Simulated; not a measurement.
**V_O-H in CaO (Fm-3m), charge 0**

Aim: the structure, spin and electronic states of V_O-H in CaO (Fm-3m) with charge 0. The model is a cell of 54 host atoms with 1 O taken out and 1 H put in.

Program: an electronic-structure code. Level of theory: plane-wave PAW DFT, r2SCAN; relaxation and single points of a defect supercell. Results are calculated unless marked as measured.

**1. The starting structure**

The cell holds 54 atoms: 27 Ca, 26 O and 1 H. Its edges and angles: a = 10.173 Å, b = 10.173 Å, c = 10.173 Å, α = 60.0°, β = 60.0°, γ = 60.0°. It derives from CaO (space group Fm-3m). Nearest the centre at fractional (0.500, 0.500, 0.500): H54 at 0.70 Å, Ca46 at 2.40 Å, Ca34 at 2.40 Å, Ca50 at 2.40 Å, Ca28 at 2.40 Å, Ca32 at 2.40 Å, Ca44 at 2.40 Å, O22 at 3.39 Å.

The host's dielectric constants go in as inputs: 3.85 for the electrons alone, 16.67 with the ions, computed on the host (DFPT, PBEsol, on the r2SCAN cell), and a cell off the functional's own equilibrium shifts the ionic part.

The cell's shortest repeat is 10.2 Å.

The run is spin-polarised, with the moment locked to 1 μB.

**2. Relaxation, r2SCAN**

Random displacements of about 0.05 Å break the site symmetry at the start, so that the relaxation can reach a distorted minimum if there is one. Forces are taken at one point at (¼, ¼, ¼). The electron count is odd, so at least one spin is unpaired; this run locks the moment at 1 μB.

q0_M1.relax/input.yaml

```yaml
crystal:
  lattice:
    - [0.0, 7.19307716, 7.19307716]
    - [7.19307716, 0.0, 7.19307716]
    - [7.19307716, 7.19307716, 0.0]
  atoms:
    - { symbol: Ca, position: [0.0, 0.0, 0.0] }
    - { symbol: O, position: [0.16666667, 0.16666667, 0.16666667] }
    - { symbol: Ca, position: [0.0, 0.0, 0.33333333] }
    - { symbol: O, position: [0.16666667, 0.16666667, 0.5] }
    - { symbol: Ca, position: [0.0, 0.0, 0.66666667] }
    - { symbol: O, position: [0.16666667, 0.16666667, 0.83333333] }
    - { symbol: Ca, position: [0.0, 0.33333333, 0.0] }
    - { symbol: O, position: [0.16666667, 0.5, 0.16666667] }
    - { symbol: Ca, position: [0.0, 0.33333333, 0.33333333] }
    - { symbol: O, position: [0.16666667, 0.5, 0.5] }
    - { symbol: Ca, position: [0.0, 0.33333333, 0.66666667] }
    - { symbol: O, position: [0.16666667, 0.5, 0.83333333] }
    - { symbol: Ca, position: [0.0, 0.66666667, 0.0] }
    - { symbol: O, position: [0.16666667, 0.83333333, 0.16666667] }
    - { symbol: Ca, position: [0.0, 0.66666667, 0.33333333] }
    - { symbol: O, position: [0.16666667, 0.83333333, 0.5] }
    - { symbol: Ca, position: [0.0, 0.66666667, 0.66666667] }
    - { symbol: O, position: [0.16666667, 0.83333333, 0.83333333] }
    - { symbol: Ca, position: [0.33333333, 0.0, 0.0] }
    - { symbol: O, position: [0.5, 0.16666667, 0.16666667] }
    - { symbol: Ca, position: [0.33333333, 0.0, 0.33333333] }
    - { symbol: O, position: [0.5, 0.16666667, 0.5] }
    - { symbol: Ca, position: [0.33333333, 0.0, 0.66666667] }
    - { symbol: O, position: [0.5, 0.16666667, 0.83333333] }
    - { symbol: Ca, position: [0.33333333, 0.33333333, 0.0] }
    - { symbol: O, position: [0.5, 0.5, 0.16666667] }
    - { symbol: Ca, position: [0.33333333, 0.33333333, 0.33333333] }
    - { symbol: Ca, position: [0.33333333, 0.33333333, 0.66666667] }
    - { symbol: O, position: [0.5, 0.5, 0.83333333] }
    - { symbol: Ca, position: [0.33333333, 0.66666667, 0.0] }
    - { symbol: O, position: [0.5, 0.83333333, 0.16666667] }
    - { symbol: Ca, position: [0.33333333, 0.66666667, 0.33333333] }
    - { symbol: O, position: [0.5, 0.83333333, 0.5] }
    - { symbol: Ca, position: [0.33333333, 0.66666667, 0.66666667] }
    - { symbol: O, position: [0.5, 0.83333333, 0.83333333] }
    - { symbol: Ca, position: [0.66666667, 0.0, 0.0] }
    - { symbol: O, position: [0.83333333, 0.16666667, 0.16666667] }
    - { symbol: Ca, position: [0.66666667, 0.0, 0.33333333] }
    - { symbol: O, position: [0.83333333, 0.16666667, 0.5] }
    - { symbol: Ca, position: [0.66666667, 0.0, 0.66666667] }
    - { symbol: O, position: [0.83333333, 0.16666667, 0.83333333] }
    - { symbol: Ca, position: [0.66666667, 0.33333333, 0.0] }
    - { symbol: O, position: [0.83333333, 0.5, 0.16666667] }
    - { symbol: Ca, position: [0.66666667, 0.33333333, 0.33333333] }
    - { symbol: O, position: [0.83333333, 0.5, 0.5] }
    - { symbol: Ca, position: [0.66666667, 0.33333333, 0.66666667] }
    - { symbol: O, position: [0.83333333, 0.5, 0.83333333] }
    - { symbol: Ca, position: [0.66666667, 0.66666667, 0.0] }
    - { symbol: O, position: [0.83333333, 0.83333333, 0.16666667] }
    - { symbol: Ca, position: [0.66666667, 0.66666667, 0.33333333] }
    - { symbol: O, position: [0.83333333, 0.83333333, 0.5] }
    - { symbol: Ca, position: [0.66666667, 0.66666667, 0.66666667] }
    - { symbol: O, position: [0.83333333, 0.83333333, 0.83333333] }
    - { symbol: H, position: [0.548786, 0.451214, 0.548786] }
  host:
    repeats: [3, 3, 3]
    atoms:
      - { symbol: Ca, position: [0.0, 0.0, 0.0] }
      - { symbol: O, position: [0.5, 0.5, 0.5] }
basis:
  ecutwfc: 500
  xc_grid: 2
hamiltonian:
  xc: r2scan
  pseudopotentials: { kind: paw, paw: { folder: soft_1 } }
kpoints:
  mp_grid: { grid: [1, 1, 1], shift: [0.25, 0.25, 0.25] }
magnetization:
  spin_polarized: true
  initial_magnetization: 1
  spin_locking: { lock_magnetization: hard }
scf:
  occupations: { method: fixed }
  max_iter: 100
output:
  forces: true
  charged_corrections:
    epsilon: 3.85
    static_epsilon: 16.67
    defect_position: [0.5, 0.5, 0.5]
relax:
  f_tol: 0.02
  max_steps: 80
  random_displacement: { amplitude: 0.05, seed: 2491 }
checkpoint:
  write: "../q0_M1.relax.run"
  compress: false
  write_wavefunctions: true
  write_every: 100000
```

Launch:

```
$ dft run input.yaml --threads 4 --pin off --max-ram 15073MiB --backend cpu --events-out ev --progress --plain --runs-dir out
```

Numbers of over 12 decimals in the logs are rounded to 6 here.

The log of the run:

```text
[... repeated set-up lines and file paths are left out, and long positions are rounded to six places ...]
Warning: This run holds its total moment fixed (magnetization.spin_locking.lock_magnetization: hard) and mixes its density by anderson or broyden (scf.mixing.algorithm, typed or taken by auto). [...]
Engine: dft, aarch64-unknown-linux-gnu
Pseudopotentials: kind: paw
Pseudopotential: Ca, paw, valence charge 10, recommended cutoff 500 eV (meta_gga), soft_1/Ca.paw
Pseudopotential: O, paw, valence charge 6, recommended cutoff 500 eV (meta_gga), soft_1/O.paw
Pseudopotential: H, paw, valence charge 1, recommended cutoff 500 eV (meta_gga), soft_1/H.paw
Functional definition: r2SCAN
  parameter k0 = 0.174
  parameter k1 = 0.065
  parameter a1 = 4.9479
  exchange = r2scan_x(k0 = k0, k1 = k1, a1 = a1)
  correlation = r2scan_c
Crystal: 54 atoms, lattice volume = 744.345 Å³
Basis set: ecut = 500 eV, 18883 PW (Γ), exchange–correlation on 150×150×150 points (8 copies of the dense FFT grid, shifted against one another)
Bands: 268, of which v1, the nominal top of the filled ones, is band 214 counted from 1 (213 counted from 0)
Symmetry: 1 space group operations
k-points: 1
Non-local potential: Ca, projectors of the file, l = 0: 3, l = 1: 2, l = 2: 2
Non-local potential: O, projectors of the file, l = 0: 2, l = 1: 2, l = 2: 1
Non-local potential: H, projectors of the file, l = 0: 2, l = 1: 1
PAW form: soft (Blöchl's): semilocal exchange-correlation on the pseudo side does not see the compensation charge
PAW frozen core: Ca, regenerated for the run's functional (the file was generated under x = pbe(κ = 0.804, μ = 0.219515), c = pbe(β = 0.066725))
PAW frozen core: O, regenerated for the run's functional (the file was generated under x = pbe(κ = 0.804, μ = 0.219515), c = pbe(β = 0.066725))
PAW one-centre angular grid: Ca, 302 points (default); XC on 160 Gauss nodes
PAW one-centre angular grid: O, 302 points (default); XC on 160 Gauss nodes
PAW one-centre angular grid: H, 302 points (default); XC on 160 Gauss nodes
Initial density: superposition of atomic densities (chi_scale 0.1, normalization cell, long waves kept (reshape's long-wave potential 0.31 eV rms))
Starting moments: Σ|m| = 1 μB on 54 of 54 sites
Initial wavefunctions: pseudopotential atomic-orbital guess
Functional: x = r2scan, c = r2scan; τ floored in thin density (d = 2e-4 eV/Å³)
SCF iter   1: F=—  HF=-64087.473520 eV  |F-HF|=—  |Δ(HF+E_count)|=         —  Δρ=4.62e-2 (↑4.62e-2 ↓4.56e-2)  dr2=5.98e1  dr2_τ=3.17e-1  dr2_m=4.69e-2  M=1.000 μB ∫|m|=1.042 μB  β_m=1.20  ethr=3.10e-3  ⟨swp⟩=10.0  Hψ=2280  notcnv=0  defer=100
preconditioner: auto → Resta (q_TF=auto, 2.487 Å⁻¹)  ε∞=3.1  [insulator: Δε(μ)=0.441 eV  Ē_g=18.325 eV  n_scr=180 (ndim 8)  ℏωp=26.3 eV  f_vac=0.000  ε∞_Penn≈3.1]
spin=Collinear: Resta preconditioning applied to the charge; magnetization (m = ρ↑ − ρ↓) channel mixes plain (no charge-response kernel on spin).
SCF iter   2: F=—  HF=-64080.798632 eV  |F-HF|=—  |Δ(HF+E_count)|=    6.67e0  Δρ=1.92e-2 (↑1.92e-2 ↓1.91e-2)  dr2=1.24e1  dr2_τ=2.33e-1  dr2_m=1.91e-3  M=1.000 μB ∫|m|=1.082 μB  β_m=1.20  ethr=3.10e-3  ⟨swp⟩=5.5  Hψ=1194  notcnv=0  defer=103  κ⁻¹=1.0e0(r=1)
SCF iter   3: F=—  HF=-64080.245151 eV  |F-HF|=—  |Δ(HF+E_count)|=   5.53e-1  Δρ=1.21e-2 (↑1.20e-2 ↓1.21e-2)  dr2=5.09e0  dr2_τ=5.05e-2  dr2_m=3.71e-4  M=1.000 μB ∫|m|=1.058 μB  β_m=1.20  ethr=2.89e-3  ⟨swp⟩=3.0  Hψ=671  notcnv=0  defer=104  κ⁻¹=3.7e-2(r=2)
SCF iter   4: F=—  HF=-64081.383848 eV  |F-HF|=—  |Δ(HF+E_count)|=    1.14e0  Δρ=4.70e-3 (↑4.70e-3 ↓4.66e-3)  dr2=5.78e-1  dr2_τ=8.57e-3  dr2_m=7.93e-4  M=1.000 μB ∫|m|=1.056 μB  β_m=1.20  ethr=1.19e-3  ⟨swp⟩=4.0  Hψ=1558  notcnv=0  defer=103  κ⁻¹=7.0e-3(r=3)
SCF iter   5: F=—  HF=-64081.540825 eV  |F-HF|=—  |Δ(HF+E_count)|=   1.57e-1  Δρ=2.93e-3 (↑2.93e-3 ↓2.92e-3)  dr2=1.71e-1  dr2_τ=3.72e-3  dr2_m=5.26e-5  M=1.000 μB ∫|m|=1.050 μB  β_m=1.20  ethr=1.35e-4  ⟨swp⟩=3.0  Hψ=683  notcnv=0  defer=105  κ⁻¹=6.9e-4(r=4)
SCF iter   6: F=—  HF=-64081.582494 eV  |F-HF|=—  |Δ(HF+E_count)|=   4.17e-2  Δρ=6.80e-4 (↑6.60e-4 ↓6.80e-4)  dr2=1.26e-2  dr2_τ=2.36e-4  dr2_m=3.63e-4  M=1.000 μB ∫|m|=1.048 μB  β_m=1.20  ethr=4.00e-5  ⟨swp⟩=5.0  Hψ=799  notcnv=0  defer=105  κ⁻¹=1.7e-4(r=5)
SCF iter   7: F=—  HF=-64081.585261 eV  |F-HF|=—  |Δ(HF+E_count)|=   2.77e-3  Δρ=3.54e-4 (↑3.54e-4 ↓3.51e-4)  dr2=3.93e-3  dr2_τ=7.37e-5  dr2_m=7.39e-5  M=1.000 μB ∫|m|=1.047 μB  β_m=1.20  ethr=2.94e-6  ⟨swp⟩=4.0  Hψ=908  notcnv=0  defer=105  κ⁻¹=6.1e-5(r=6)
SCF iter   8: F=—  HF=-64081.587897 eV  |F-HF|=—  |Δ(HF+E_count)|=   2.64e-3  Δρ=2.47e-4 (↑2.47e-4 ↓2.23e-4)  dr2=2.05e-3  dr2_τ=3.19e-5  dr2_m=2.25e-5  M=1.000 μB ∫|m|=1.046 μB  β_m=1.20  ethr=9.19e-7  ⟨swp⟩=3.5  Hψ=817  notcnv=0  defer=105  κ⁻¹=1.1e-5(r=7)
SCF iter   9: F=—  HF=-64081.588318 eV  |F-HF|=—  |Δ(HF+E_count)|=   4.21e-4  Δρ=1.77e-4 (↑1.77e-4 ↓1.61e-4)  dr2=9.93e-4  dr2_τ=1.71e-5  dr2_m=5.46e-6  M=1.000 μB ∫|m|=1.046 μB  β_m=1.20  ethr=4.80e-7  ⟨swp⟩=4.0  Hψ=606  notcnv=0  defer=105  κ⁻¹=4.2e-6(r=8)
SCF iter  10: F=—  HF=-64081.588534 eV  |F-HF|=—  |Δ(HF+E_count)|=   2.16e-4  Δρ=7.04e-5 (↑7.04e-5 ↓6.24e-5)  dr2=1.06e-4  dr2_τ=2.44e-6  dr2_m=6.40e-6  M=1.000 μB ∫|m|=1.046 μB  β_m=1.20  ethr=2.32e-7  ⟨swp⟩=3.5  Hψ=898  notcnv=0  defer=105  κ⁻¹=5.0e-6(r=8)
SCF iter  11: F=—  HF=-64081.588588 eV  |F-HF|=—  |Δ(HF+E_count)|=   5.46e-5  Δρ=5.11e-5 (↑5.11e-5 ↓4.03e-5)  dr2=6.75e-5  dr2_τ=1.12e-6  dr2_m=2.26e-6  M=1.000 μB ∫|m|=1.046 μB  β_m=1.20  ethr=2.48e-8  ⟨swp⟩=3.5  Hψ=779  notcnv=0  defer=105  κ⁻¹=2.7e-6(r=8)
SCF iter  12: F=—  HF=-64081.588599 eV  |F-HF|=—  |Δ(HF+E_count)|=   1.07e-5  Δρ=3.10e-5 (↑3.10e-5 ↓3.04e-5)  dr2=1.43e-5  dr2_τ=5.77e-7  dr2_m=1.34e-7  M=1.000 μB ∫|m|=1.046 μB  β_m=1.20  ethr=1.58e-8  ⟨swp⟩=3.0  Hψ=842  notcnv=0  defer=105  κ⁻¹=1.1e-5(r=8)
SCF iter  13: F=—  HF=-64081.588609 eV  |F-HF|=—  |Δ(HF+E_count)|=   1.03e-5  Δρ=1.53e-5 (↑1.53e-5 ↓1.51e-5)  dr2=3.06e-6  dr2_τ=1.33e-7  dr2_m=8.65e-8  M=1.000 μB ∫|m|=1.046 μB  β_m=1.20  ethr=2.34e-9  ⟨swp⟩=5.5  Hψ=1390  notcnv=0  κ⁻¹=8.3e-6(r=8)
SCF iter  14: F=-64081.588612 eV  HF=-64081.588612 eV  |F-HF|=1.41e-8  |Δ(HF+E_count)|=   2.53e-6  Δρ=7.27e-6 (↑7.27e-6 ↓6.43e-6)  dr2=1.02e-6  dr2_τ=2.06e-8  dr2_m=1.64e-8  M=1.000 μB ∫|m|=1.046 μB  ethr=7.17e-10  ⟨swp⟩=5.0  Hψ=1132  notcnv=0
SCF 1 converged in 14 iterations: F = -64081.588612 eV  dr2 = 1.02e-6
  greatest PAW one-centre occupation: 0.995 electrons in one spin orbital (limit 2), on the Ca atom at site 31 (counted from 0), in its partial waves of l = 0
[...]
SCF iter   2: F=—  HF=-64083.389483 eV  |F-HF|=—  |Δ(HF+E_count)|=   1.45e-2  Δρ=3.01e-4 (↑3.01e-4 ↓2.96e-4)  dr2=2.55e-3  dr2_τ=4.87e-5  dr2_m=3.02e-6  M=1.000 μB ∫|m|=1.136 μB  β_m=1.20  ethr=1.73e-6  ⟨swp⟩=2.0  Hψ=1004  notcnv=0  defer=104  κ⁻¹=1.0e0(r=1)
SCF iter   3: F=—  HF=-64083.389021 eV  |F-HF|=—  |Δ(HF+E_count)|=   4.63e-4  Δρ=1.77e-4 (↑1.77e-4 ↓1.76e-4)  dr2=8.20e-4  dr2_τ=1.41e-5  dr2_m=1.71e-7  M=1.000 μB ∫|m|=1.136 μB  β_m=1.20  ethr=5.97e-7  ⟨swp⟩=2.5  Hψ=804  notcnv=0  defer=103  κ⁻¹=3.0e-2(r=2)
SCF iter   4: F=—  HF=-64083.388949 eV  |F-HF|=—  |Δ(HF+E_count)|=   7.12e-5  Δρ=6.97e-5 (↑6.46e-5 ↓6.97e-5)  dr2=8.94e-5  dr2_τ=2.45e-6  dr2_m=4.52e-7  M=1.000 μB ∫|m|=1.136 μB  β_m=1.20  ethr=1.92e-7  ⟨swp⟩=2.0  Hψ=816  notcnv=0  defer=99  κ⁻¹=2.2e-3(r=3)
SCF iter   5: F=—  HF=-64083.390428 eV  |F-HF|=—  |Δ(HF+E_count)|=   1.48e-3  Δρ=2.94e-5 (↑2.93e-5 ↓2.94e-5)  dr2=1.84e-5  dr2_τ=4.68e-7  dr2_m=7.00e-8  M=1.000 μB ∫|m|=1.136 μB  β_m=1.20  ethr=2.09e-8  ⟨swp⟩=2.5  Hψ=784  notcnv=0  defer=92  κ⁻¹=2.4e-4(r=4)
SCF iter   6: F=—  HF=-64083.390429 eV  |F-HF|=—  |Δ(HF+E_count)|=   1.47e-6  Δρ=1.03e-5 (↑9.21e-6 ↓1.03e-5)  dr2=3.08e-6  dr2_τ=5.13e-8  dr2_m=2.52e-8  M=1.000 μB ∫|m|=1.136 μB  β_m=1.20  ethr=4.31e-9  ⟨swp⟩=2.0  Hψ=809  notcnv=0  defer=92  κ⁻¹=3.6e-5(r=5)
SCF iter   7: F=—  HF=-64083.390430 eV  |F-HF|=—  |Δ(HF+E_count)|=   8.96e-7  Δρ=5.01e-6 (↑4.37e-6 ↓5.01e-6)  dr2=3.87e-7  dr2_τ=1.03e-8  dr2_m=1.66e-8  M=1.000 μB ∫|m|=1.136 μB  β_m=1.20  ethr=7.22e-10  ⟨swp⟩=2.0  Hψ=603  notcnv=0  defer=92  κ⁻¹=1.5e-5(r=6)
SCF iter   8: F=—  HF=-64083.390430 eV  |F-HF|=—  |Δ(HF+E_count)|=   1.78e-7  Δρ=3.07e-6 (↑3.07e-6 ↓2.99e-6)  dr2=1.38e-7  dr2_τ=4.42e-9  dr2_m=1.71e-9  M=1.000 μB ∫|m|=1.136 μB  β_m=1.20  ethr=2.34e-11  ⟨swp⟩=3.5  Hψ=1399  notcnv=0  κ⁻¹=2.5e-6(r=7)
SCF iter   9: F=—  HF=-64083.390430 eV  |F-HF|=—  |Δ(HF+E_count)|=   4.45e-8  Δρ=1.70e-6 (↑1.70e-6 ↓1.63e-6)  dr2=4.01e-8  dr2_τ=1.42e-9  dr2_m=4.82e-10  M=1.000 μB ∫|m|=1.136 μB  β_m=1.20  ethr=2.34e-11  ⟨swp⟩=3.0  Hψ=1344  notcnv=0  κ⁻¹=8.5e-7(r=8)
SCF iter  10: F=-64083.390430 eV  HF=-64083.390430 eV  |F-HF|=1.30e-9  |Δ(HF+E_count)|=   1.70e-8  Δρ=6.17e-7 (↑5.41e-7 ↓6.17e-7)  dr2=5.00e-9  dr2_τ=1.70e-10  dr2_m=1.52e-10  M=1.000 μB ∫|m|=1.136 μB  ethr=9.40e-12  ⟨swp⟩=3.0  Hψ=984  notcnv=0
SCF 7 converged in 10 iterations: F = -64083.390430 eV  dr2 = 5.00e-9
relax step   7: F+E_penalty+E_count = -64083.39043035 eV  Δ(F+E_penalty+E_count) = -4.778e-3 eV  max|allowed force component| = 1.827e-2 eV/Å  Δτ_max = 0.0103 Å  (10 SCF iters, accepted)
NSCF: frozen V_eff on 1 k-points
the band table was solved once a step of the walk had ended and its energy, with any forces and stress, was formed, with the checks that follow a solve (2462 applications of the Hamiltonian). They found nothing against the state; [...]
iter 1 solved again at ethr=1.18e-12 eV; its pass at ethr=3.10e-3 eV (dr2=5.04e-9 eV) is discarded
SCF iter   1: F=—  HF=-64083.390430 eV  |F-HF|=—  |Δ(HF+E_count)|=         —  Δρ=6.15e-7 (↑5.40e-7 ↓6.15e-7)  dr2=4.97e-9  dr2_τ=1.71e-10  dr2_m=1.48e-10  M=1.000 μB ∫|m|=1.136 μB  β_m=1.20  ethr=1.18e-12  ⟨swp⟩=2.0  Hψ=1916  notcnv=0
SCF iter   2: F=-64083.390430 eV  HF=-64083.390430 eV  |F-HF|=1.67e-9  |Δ(HF+E_count)|=  3.06e-10  Δρ=4.09e-7 (↑4.05e-7 ↓4.09e-7)  dr2=2.54e-9  dr2_τ=9.12e-11  dr2_m=1.71e-11  M=1.000 μB ∫|m|=1.136 μB  ethr=1.17e-12  ⟨swp⟩=2.0  Hψ=971  notcnv=0
SCF 8 converged in 2 iterations: F = -64083.390430 eV  dr2 = 2.54e-9
NSCF: frozen V_eff on 1 k-points
the band table was solved once a step of the walk had ended and its energy, with any forces and stress, was formed, with the checks that follow a solve (1734 applications of the Hamiltonian). They found nothing against the state; [...]
SCF converged after 2 iterations
Stability not checked: this state was not tested for a lower state beside it, because the mixer in use, unlike msr1, does not test its closes by its own steps (another_mixer; see scf.mixing.algorithm and scf.lower_state_search)
Magnetization: 1.0000 μB (214.0000 up, 213.0000 down)
Absolute magnetization: 1.1379 μB (∫|ρ↑−ρ↓|, with the PAW one-centre terms)
Spin contamination: 0.0004 ħ² per cell (⟨S²⟩ above its minimum at these occupations)
Per-site moments (μB) at R_I (Å): [(0.021923, 0.990315), (-0.000470676, 0.986329), (0.013948, 0.986556), [... 51 left out ...]
Free energy (F): -64083.390430 eV
Harris-Foulkes:  -64083.390430 eV  (|F-HF|=1.67e-9)
Internal energy: -64083.390430 eV  (E = F + TS)
E sigma→0 (E₀):  -64083.390430 eV
Fermi energy:    11.958421 (↑ 11.958421, ↓ 7.245799) eV
--- Per-component energies (eV) ---
  E_band       = -3066.063510
  E_kinetic    = 11372.176140
  E_local      = -24136.530185  (includes V_loc(G=0)·N_el)
  E_nonlocal   = 3764.445388
  E_hartree    = 8061.022955
  E_xc         = -5342.393120
  E_vxc        = -7605.510213  (∫ρ·V_xc dr)
  E_paw        = -27803.195396  (= ΣΔE_a)
  E_vpaw       = -3049.002697  (= ΣTr[D̂ρ^β])
  E_aug_tail   = 0.006842  (compensation charges beyond the density's cutoff)
  E_vtau       = 466.305324  (kinetic-family band-sum trace: ∫τ·v_τ [+ j·A + Jᵃ·Aᵃ] dr)
  E_ewald      = -29992.134616
  E_core_change = -6.788439  (= ΣΔE_core)
  E_smearing   = -0.000000  (= −TS)
  E_closure    = -0.000000  (closes the sum)
  Σ components = -64083.390430   (vs F -64083.390430, Δ=0.00e0)
--- Forces (eV/Å), atoms counted from 1 ---
  atom   1  Ca     0.00218066    -0.00563233     0.00218586
  atom   2  O     -0.00433904     0.00880657    -0.00219460
  [... 9 atoms left out ...]
  atom  12  O      0.00411530    -0.00407963     0.00005294
  [... 15 atoms left out ...]
  atom  28  Ca    -0.00348397     0.00600926    -0.01535273
  atom  29  O     -0.00084411     0.00745887    -0.00100076
  [... 1 atom left out ...]
  atom  31  O      0.00073409    -0.00374179    -0.00163867
  atom  32  Ca    -0.01230994     0.00146305    -0.01190358
  [... 1 atom left out ...]
  atom  34  Ca    -0.00070549     0.00518529     0.00094410
  [... 9 atoms left out ...]
  atom  44  Ca    -0.01920412     0.00835795    -0.00182245
  [... 1 atom left out ...]
  atom  46  Ca    -0.00047840    -0.00123326     0.00227518
  [... 3 atoms left out ...]
  atom  50  Ca    -0.00004352     0.00577365     0.00943927
  [... 3 atoms left out ...]
  atom  54  H      0.00623667    -0.00476773    -0.00332011
  max |Σ_I F_I| component: 5.05e-2 eV/Å
--- Band table (eV) ---
  k-point 0 ↑: bands = ["-31.7258", "-31.7006", "-31.6974", "-31.6968", [... 260 left out ...] "15.7486", "15.7859", "15.7874", "15.8543"]
  k-point 0 ↓: bands = ["-31.6982", "-31.6728", "-31.6695", "-31.6689", [... 260 left out ...] "15.7832", "15.8227", "15.8240", "15.8819"]
--- Relaxed structure (7 steps of the walk, 6 accepted, 0 SCFs on fresh bases) ---
  F+E_penalty+E_count = -64083.39043035 eV   max|allowed force component| = 1.827e-2 eV/Å
  atoms:
    - { symbol: Ca, position: [0.001844, -0.001720, 0.001041] }
    - { symbol: O, position: [0.168324, 0.165243, 0.167670] }
    [... 9 atoms left out ...]
    - { symbol: O, position: [0.171233, 0.498323, 0.831600] }
    [... 15 atoms left out ...]
    - { symbol: Ca, position: [0.328786, 0.325468, 0.673247] }
    - { symbol: O, position: [0.501691, 0.498417, 0.832734] }
    [... 1 atom left out ...]
    - { symbol: O, position: [0.501771, 0.828989, 0.170392] }
    - { symbol: Ca, position: [0.328549, 0.671113, 0.327883] }
    [... 1 atom left out ...]
    - { symbol: Ca, position: [0.329315, 0.671480, 0.674110] }
    [... 9 atoms left out ...]
    - { symbol: Ca, position: [0.673903, 0.325488, 0.328108] }
    [... 1 atom left out ...]
    - { symbol: Ca, position: [0.674918, 0.325791, 0.674244] }
    [... 3 atoms left out ...]
    - { symbol: Ca, position: [0.674702, 0.671344, 0.328768] }
    [... 3 atoms left out ...]
    - { symbol: H, position: [0.502139, 0.498142, 0.500873] }
```

It took 4.3 min on 4 threads of Arm Neoverse V2, shared host; peak memory 3.1 GiB; 17 min of CPU time.

(Continued in part 2 of 2.)

[Logs are printed without paths, hosts, clocks, repeated set-up lines and the standing remarks that a program may print on its own settings, such as how far it seeks lower states.]

[Hosts, paths, dates, database ids (printed as entryN), source tags and the programs' standing remarks are cut or masked in the printed files.]

[A defect's name tells the site on which it was built; relaxed atoms can leave that site.]

[For some hosts the program warned that the k-mesh of the response run may be too coarse for force constants and the static dielectric constant; such warnings are not shown here.]
